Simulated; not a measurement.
# The self-interstitial O_i (4-fold void) in SnO2 (P4_2/mnm) at charge 0, part 2 of 2

Wanted: the geometry of O_i (4-fold void) at charge 0 in SnO2 (P4_2/mnm), and the states that it brings. We take a cell of 72 host atoms with 1 O put in.

Plane-wave PAW DFT, PBEsol; relaxation and single points of a defect supercell.

So far: Starting point; Relaxation, PBEsol.

## Step 3: Levels and charges at this geometry

Level of this step: plane-wave PAW DFT, PBEsol; single point of a neutral defect supercell on the structure relaxed with PBEsol; PAW set soft_1.

Defect states can disperse in a cell of this size, so the energy is taken again at a 2×2×2 shifted mesh, on the relaxed structure. This run also reports how far each state near the gap is spread, and the spin density at the nuclei.

The sampling is now a 2×2×2 shifted mesh.

The input, q0_M2.point/input.yaml:

```yaml
crystal:
  checkpoint: "../q0_M2.relax.run"
  host: checkpoint
basis:
  ecutwfc: 420
  xc_grid: 2
hamiltonian:
  xc: pbesol
  pseudopotentials: { kind: paw, paw: { folder: soft_1 }, xc_functional: pbe }
kpoints:
  mp_grid: { grid: [2, 2, 2], shift: [0.5, 0.5, 0.5] }
magnetization:
  spin_polarized: true
  initial_magnetization: 2
  spin_locking: { lock_magnetization: hard }
scf:
  occupations: { method: fermi_dirac, width: 0.01 }
  max_iter: 60
output:
  forces: true
  eigenvalues: true
  charged_corrections:
    epsilon: [4.6, 4.6, 4.91]
    static_epsilon: [13.48, 13.48, 10.41]
    defect_position: [0.25, 0.0, 0.727055]
  eigenstates: { localisation: true }
  populations: true
  efg: {}
  band_densities: [{ bands: [v1, v1] }, { bands: [c1, c1] }]
  write_density: true
  write_potential: true
  volumetric_format: npy
checkpoint:
  read: "../q0_M2.relax.run"
  write: "../q0_M2.point.run"
  compress: false
  write_wavefunctions: false
  write_every: 100000
```

Started as:

```bash
dft run input.yaml --threads 4 --pin off --max-ram 15073MiB --backend cpu --events-out ev --progress --plain --runs-dir out
```

Numbers of over 12 decimals in the logs are rounded to 6 here.

What it wrote:

```text
[...]
crystal.checkpoint: the structure is that of <dir>, a `relax` run, at its step 11: its result, under pbesol at a charge of 0 e; 73 atoms read, 0 with a starting moment; crystal.structure_sha256 for this input is
Sn: output.efg is read without spin–orbit coupling, which moves field gradients at and beside such atoms by some per cent and up to a factor of two; PAW files take it under magnetization.noncollinear and magnetization.spin_orbit
[...]
Crystal: 73 atoms, lattice volume = 876.309 Å³
Basis set: ecut = 420 eV, 17113 PW (Γ), exchange–correlation on 128×128×144 points (8 copies of the dense FFT grid, shifted against one another)
Bands: 389, of which v1, the nominal top of the filled ones, is band 315 counted from 1 (314 counted from 0)
Symmetry: 1 space group operations
[...]
k-points: 4 of 8 (time reversal used)
[...]
Stability of the state it starts from, as read at its close in the collinear treatment: not read negative (Ritz values of 1 − χ₀K, real part plus size of imaginary part, from 0.87 to 0.92, by its mixing steps under no symmetry); [...]
Starting moments: Σ|m| = 2 μB on 73 of 73 sites; this step starts from the density that it was given
[...]
iter 1 solved again at ethr=1.18e-7 eV; its pass at ethr=3.10e-3 eV (dr2=7.41e-4 eV) is discarded
[...]
SCF iter   7: F=-170273.308126 eV  HF=-170273.308126 eV  |F-HF|=8.73e-10  |Δ(HF+E_count)|=   1.41e-8  Δρ=6.01e-7 (↑6.01e-7 ↓5.11e-7)  dr2=6.64e-9  dr2_m=8.62e-10  M=2.000 μB ∫|m|=2.204 μB  ethr=1.59e-11  ⟨swp⟩=11.2  Hψ=18707  notcnv=0
SCF 1 converged in 7 iterations: F = -170273.308126 eV  dr2 = 6.64e-9
[...]
SCF converged after 7 iterations
[...]
Magnetization: 2.0000 μB (316.0000 up, 314.0000 down)
Absolute magnetization: 2.2082 μB (∫|ρ↑−ρ↓|, with the PAW one-centre terms)
[...]
Per-site moments (μB) at R_I (Å): [(-5.8391970976540514e-5, 0.850058), (-0.000663335, 0.844509), (-0.000423226, 0.855773), [... 70 left out ...]
Free energy (F): -170273.308126 eV
[...]
Internal energy: -170273.308126 eV  (E = F + TS)
E sigma→0 (E₀):  -170273.308126 eV
Fermi energy:    9.840178 (↑ 10.258545, ↓ 9.834491) eV
[...]
--- Forces (eV/Å), atoms counted from 1 ---
  atom   1  Sn     0.00264085    -0.00157275    -0.00282066
  atom   2  Sn     0.00011457     0.00195537     0.00860372
  [... 7 atoms left out ...]
  atom  10  O     -0.00049258    -0.00081452     0.00033997
  [... 2 atoms left out ...]
  atom  13  Sn    -0.00252285    -0.00140901    -0.00458641
  atom  14  Sn    -0.00600432     0.00048282    -0.00681791
  atom  15  O      0.01260647    -0.00086199     0.00410413
  atom  16  O     -0.00046183     0.00301701    -0.00308123
  [... 14 atoms left out ...]
  atom  31  Sn     0.00209832     0.00361288    -0.00450336
  [... 3 atoms left out ...]
  atom  35  O     -0.00868788     0.00226727     0.00548018
  atom  36  O     -0.00700365     0.01329728     0.00374160
  [... 13 atoms left out ...]
  atom  50  Sn    -0.00508255    -0.00243951     0.00484269
  [... 22 atoms left out ...]
  atom  73  O      0.01718759    -0.01136660    -0.00315126
  max |Σ_I F_I| component: 8.80e-6 eV/Å
--- PAW observables at the nuclei: V_zz in 10²¹ V/m², potentials from the cell's mean, atoms counted from 1 ---
  [... 18 lines on atoms farther from the defect left out ...]
  atom  10  O  V_zz =   -10.748013   η = 0.1239   by run symmetry: allowed
            electrostatic potential = -626.314463 V   contact ρ = 2147.524478 e/Å³   contact ρ_s (e/Å³): all electrons -0.025525, valence -0.023294
  [... 4 lines on atoms farther from the defect left out ...]
  atom  13  Sn V_zz =    +6.766138   η = 0.7534   by run symmetry: allowed
[...]
atom  14  Sn V_zz =    +5.591099   η = 0.1691   by run symmetry: allowed
[...]
atom  15  O  V_zz =    -5.431099   η = 0.3004   by run symmetry: allowed
[...]
atom  16  O  V_zz =   -11.232432   η = 0.1260   by run symmetry: allowed
[...]
atom  31  Sn V_zz =    +7.028825   η = 0.7987   by run symmetry: allowed
[...]
atom  35  O  V_zz =    -4.638747   η = 0.8691   by run symmetry: allowed
[...]
atom  36  O  V_zz =    -4.341418   η = 0.1812   by run symmetry: allowed
[...]
atom  50  Sn V_zz =    -6.407997   η = 0.7751   by run symmetry: allowed
[...]
atom  73  O  V_zz =   -14.176522   η = 0.1415   by run symmetry: allowed
[...]
--- Band table (eV; the first three rows and the last of 8) ---
[...]
[... further k-points left out ...]
--- Löwdin populations: 73 sites ---
  site symbol       q [e]    m [muB]
     0     Sn     12.2851    -0.0003
     1     Sn     12.2859    -0.0071
  [... 7 atoms left out ...]
     9      O      6.7907     0.0010
  [... 2 atoms left out ...]
    12     Sn     12.2922    -0.0086
    13     Sn     12.2916    -0.0237
    14      O      6.6961     0.2389
    15      O      6.7748     0.0071
  [... 14 atoms left out ...]
    30     Sn     12.2904    -0.0211
  [... 3 atoms left out ...]
    34      O      6.6448     0.3996
    35      O      6.6647     0.3052
  [... 13 atoms left out ...]
    49     Sn     12.2906    -0.0069
  [... 22 atoms left out ...]
    72      O      6.4146     1.0827
  spilling = 0.004851 (of n_electrons = 630.000000)
--- Band densities, each state counted as filled ---
  window                                       electrons  max residual (eV)  cut levels
  bands: [v1, v1]                    1.000000 + 1.000000             2.0e-4           0
  bands: [c1, c1]                    1.000000 + 1.000000             9.8e-5           0
```

It took 3.8 min on 4 threads of Arm Neoverse V2, shared host; peak memory 6.3 GiB; 14 min of CPU time.

Under PBEsol at a 2×2×2 shifted mesh the largest force component on this structure is 0.02 eV/Å.

From eigenstates.tsv, first k-point; energies on the run's zero. The participation number counts the atoms that a state is spread over, of 73; bands count from 0.

```tsv
spin	band	energy (eV)	occupation	participation	largest share on	share
down	308	8.658	1.00	35.2	O46	0.06
down	309	8.687	1.00	33.8	O64	0.05
down	310	8.737	1.00	29.1	O21	0.07
down	311	8.774	1.00	29.3	O60	0.08
down	312	9.000	1.00	43.4	O73	0.06
down	313	9.223	1.00	6.1	O73	0.33
down	314	10.464	0.00	3.4	O73	0.45
down	315	10.744	0.00	2.9	O73	0.48
down	316	11.327	0.00	71.4	Sn13	0.02
down	317	12.775	0.00	50.4	Sn50	0.04
down	318	12.848	0.00	51.1	Sn62	0.04
up	310	8.695	1.00	34.6	O5	0.06
up	311	8.726	1.00	31.7	O57	0.08
up	312	8.812	1.00	13.1	O16	0.21
up	313	9.027	1.00	35.6	O73	0.08
up	314	9.116	1.00	6.0	O73	0.27
up	315	9.212	1.00	5.1	O73	0.30
up	316	11.296	0.00	71.0	Sn13	0.02
up	317	12.747	0.00	50.2	Sn50	0.04
up	318	12.813	0.00	50.7	Sn14	0.04
up	319	12.968	0.00	70.1	Sn7	0.02
up	320	13.431	0.00	59.5	Sn13	0.03
```

Under PBEsol at the first k-point of a 2×2×2 shifted mesh, the highest filled state is spin down, spread over 6 of 73 atoms, and the lowest empty one, 1.24 eV above it, is spin down, spread over 3 of 73 atoms.

Löwdin populations of the atoms near the centre, and their excess over far atoms of the same element, which can also hold differences between inequivalent host sites (the log counts sites from 0):

```tsv
atom	distance from the centre (Å)	electrons	excess
O73	0.41	6.415	-0.380
O36	2.08	6.665	-0.130
O15	2.15	6.696	-0.098
O16	2.20	6.775	-0.020
Sn14	2.43	12.292	0.009
O35	2.48	6.645	-0.150
Sn50	2.49	12.291	0.008
Sn13	2.61	12.292	0.009
```

The largest moments in the atoms' spheres: O73 0.98, O35 0.36, O36 0.28, O15 0.22, O60 0.02, O11 0.01 μB.

Isotropic hyperfine couplings from the contact spin densities (Fermi contact term with core polarisation, no dipolar part), the largest:

```tsv
atom	isotope	distance from the centre (Å)	contact spin density (e/Å³)	A (MHz)
Sn14	119Sn	2.43	-1.67	207.1
Sn31	119Sn	2.62	-1.23	153.4
Sn2	119Sn	3.60	-0.462	57.3
Sn25	119Sn	3.27	-0.278	34.5
Sn13	119Sn	2.61	-0.245	30.4
Sn50	119Sn	2.49	-0.236	29.3
Sn7	119Sn	3.28	-0.193	23.9
O35	17O	2.48	0.311	-13.9
O36	17O	2.08	0.283	-12.7
Sn49	119Sn	5.41	-0.0836	10.4
```

Spin density in the ac plane at fractional y = 0.000, through the centre, with atoms of Sn and O within 0.45 Å of it.

Values in e/Å³, 13 rows by 16 columns, each cell a mean:
```
0.0 0.0 0.0 0.0 0.0 0.0 0.0 0.0 0.0 0.0 0.0 0.0 0.0 0.0 0.0 0.0
0.0 0.0 0.0 0.0 0.0 0.0 0.0 0.0 0.0 0.0 0.0 0.0 0.0 0.0 0.0 0.0
0.0 0.0 0.1 0.3 0.0 0.0 0.0 0.0 0.0 0.0 0.0 0.0 0.0 0.0 0.0 0.0
0.0 0.0 0.2 1.1 0.3 0.0 0.0 0.0 0.0 0.0 0.0 0.0 0.0 0.0 0.0 0.0
0.0 0.0 0.0 0.1 0.1 0.0 0.0 0.0 0.0 0.0 0.0 0.0 0.0 0.0 0.0 0.0
0.0 0.0 0.0 0.0 0.0 0.0 0.0 0.0 0.0 0.0 0.0 0.0 0.0 0.0 0.0 0.0
0.0 0.0 0.0 0.0 0.0 0.0 0.0 0.0 0.0 0.0 0.0 0.0 0.0 0.0 0.0 0.0
0.0 0.0 0.0 0.0 0.0 0.0 0.0 0.0 0.0 0.0 0.0 0.0 0.0 0.0 0.0 0.0
0.0 0.0 0.0 0.0 0.0 0.0 0.0 0.0 0.0 0.0 0.0 0.0 0.0 0.0 0.0 0.0
0.0 0.0 0.0 0.0 0.0 0.0 0.0 0.0 0.0 0.0 0.0 0.0 0.0 0.0 0.0 0.0
0.0 0.0 0.0 0.0 0.0 0.0 0.0 0.0 0.0 0.0 0.0 0.0 0.0 0.0 0.0 0.0
0.0 0.0 0.0 0.0 0.0 0.0 0.0 0.0 0.0 0.0 0.0 0.0 0.0 0.0 0.0 0.0
0.0 0.0 0.0 0.0 0.0 0.0 0.0 0.0 0.0 0.0 0.0 0.0 0.0 0.0 0.0 0.0
```
Columns run along a (9.5 Å), rows up along c (9.6 Å). Atoms in or near the plane, at fractional coordinates: Sn at (0.00, 0.00), Sn at (0.00, 0.33), Sn at (0.00, 0.67), Sn at (0.50, 0.00), Sn at (0.50, 0.33), Sn at (0.50, 0.67), O at (0.21, 0.73).

Electrostatic potential energy in the ac plane at fractional y = 0.000, through the centre, with atoms of Sn and O within 0.45 Å of it. With pseudopotentials it is smooth inside the atoms' cores, unlike the true potential.

Ten even steps from '0' (-21 eV) to '9' (16 eV), each cell a mean:
```
822789999872387138999998416
015899999985100268999998730
678999999998756789999999876
889999999998888899999999988
778885689998877889999999887
236730039987422579999999863
412620028973143148999998612
961563369861499227999998418
841689999872287137999998516
114799999985211268999999731
567899999998656789999999876
888999999998888899999999988
778999999998777889999999887
246899999986422579999999853
412799999973143158999998513
961689999861598237999998318
841689999861386148999998416
114899999985111368999998731
567899999998656789999999876
888999999998888899999999988
778999999998877889999999887
136899999987422579999999752
513799999973143158999998514
951689999861599237999997329
```
Columns run along a (9.5 Å; values clipped at the 3rd and 97th percentile), rows up along c (9.6 Å). Atoms in or near the plane, at fractional coordinates: Sn at (0.00, 0.00), Sn at (0.00, 0.33), Sn at (0.00, 0.67), Sn at (0.50, 0.00), Sn at (0.50, 0.33), Sn at (0.50, 0.67), O at (0.21, 0.73).

Valence density in the ac plane at fractional y = 0.000, through the centre, with atoms of Sn and O within 0.45 Å of it. It is the smooth field of the valence electrons, not physical close to the nuclei.

Ten steps, logarithmic in the rise over the least value, from '_' (0 e/Å³) to '@' (11 e/Å³), each cell a mean:
```
@@##==::____________::==##@@@@##--..__________..--**%%
**==::..____________..::++****==::..__________..::==++
::::....____________..::::::::::::::..________..::::::
............::..__....::::::::----::..______..::----::
::....::--++++--::....::::::::::--::..______..::::--::
==--::--++##%%**--....::--====--::..__________..::--==
%%##==--**%%%%**--....--**%%%%**--..__________..::++##
@@%%**--==****==::..::++%%@@@@##==..__________..--**@@
@@%%++::::::::....__..==##@@@@##--..__________..--**%%
**++--....________....--++****==::..__________..::==**
--::::::..________..::::::::----::::..______..::::::--
::::::::..________::----::::::----::..______..::----::
::::::::..________..::--::::::----::..______..::----::
==--::::..________..::::--====--::..__________..::--==
%%##==::..________..::==##%%##++::..__________..::++##
@@%%++::..________..::++%%@@@@##--..__________..--##@@
@@%%++::..________..::++%%@@%%**--..__________..--**%%
**++--::..________....--++****==::..__________..::==**
----::::..________..::::::----::::..__________..::::--
::::----::________..::--::::::----::..______..::::::::
::::--::..________..::::::::::::::::..______..::::::::
==--::::..________..::::--====--::..__________..::--==
%%##==::____________..--**%%##++--..__________..--**%%
@@%%++::..________..::++%%@@@@##==..__________..==##@@
```
Columns run along a (9.5 Å), rows up along c (9.6 Å). Atoms in or near the plane, at fractional coordinates: Sn at (0.00, 0.00), Sn at (0.00, 0.33), Sn at (0.00, 0.67), Sn at (0.50, 0.00), Sn at (0.50, 0.33), Sn at (0.50, 0.67), O at (0.21, 0.73).

## Step 4: Outcome

| Item | Value |
| --- | --- |
| charge | 0 |
| total moment | 2.00 μB, locked in the input |
| energy over the lowest state of this charge, uncorrected | 1.53 eV |
| energy gained in the first finished relaxation of this state as set up | 4.39 eV, from the start as set up |
| largest displacement from the places given at the start | 0.49 Å |
| neighbours of O73 | O 2.10, Sn 2.12, O 2.16, O 2.20, Sn 2.43, O 2.54 Å |
| highest filled state at the first k-point | spin down, spread over 6 of 73 atoms |
| lowest empty state at the first k-point | 1.24 eV above it, spin down, spread over 3 of 73 atoms |
| largest moment in an atom's sphere | 0.98 μB on O73 |
| largest contact hyperfine coupling | 207 MHz (119Sn, Sn14) |

In words: At charge 0 the cell relaxes by 4.39 eV from its start (a figure that depends in part on that start) in its first finished relaxation; after the last one (PBEsol) atoms stand up to 0.49 Å from the places given at the start; at the first k-point the highest filled state is spread over 6 of 73 atoms and the lowest empty one lies 1.24 eV above it. Another run of this charge, with another spin or start, lies 1.53 eV lower under PBEsol at a 2×2×2 shifted mesh, so this is not the ground state. The energy fell by 4.387 eV from the randomly displaced start; against the sites as typed, O35 ends farthest off, by 0.49 Å, once the mean shift is taken out. What this leaves open: PBEsol makes the gap too small and tends to spread out bound carriers; spin–orbit coupling, which can matter with heavy atoms, is left out.

[Logs are printed without paths, hosts, clocks, repeated set-up lines and the standing remarks that a program may print on its own settings, such as how far it seeks lower states.]

[Hosts, paths, dates, database ids (printed as entryN), source tags and the programs' standing remarks are cut or masked in the printed files.]

[A defect's name tells the site on which it was built; relaxed atoms can leave that site.]

[For some hosts the program warned that the k-mesh of the response run may be too coarse for force constants and the static dielectric constant; such warnings are not shown here.]
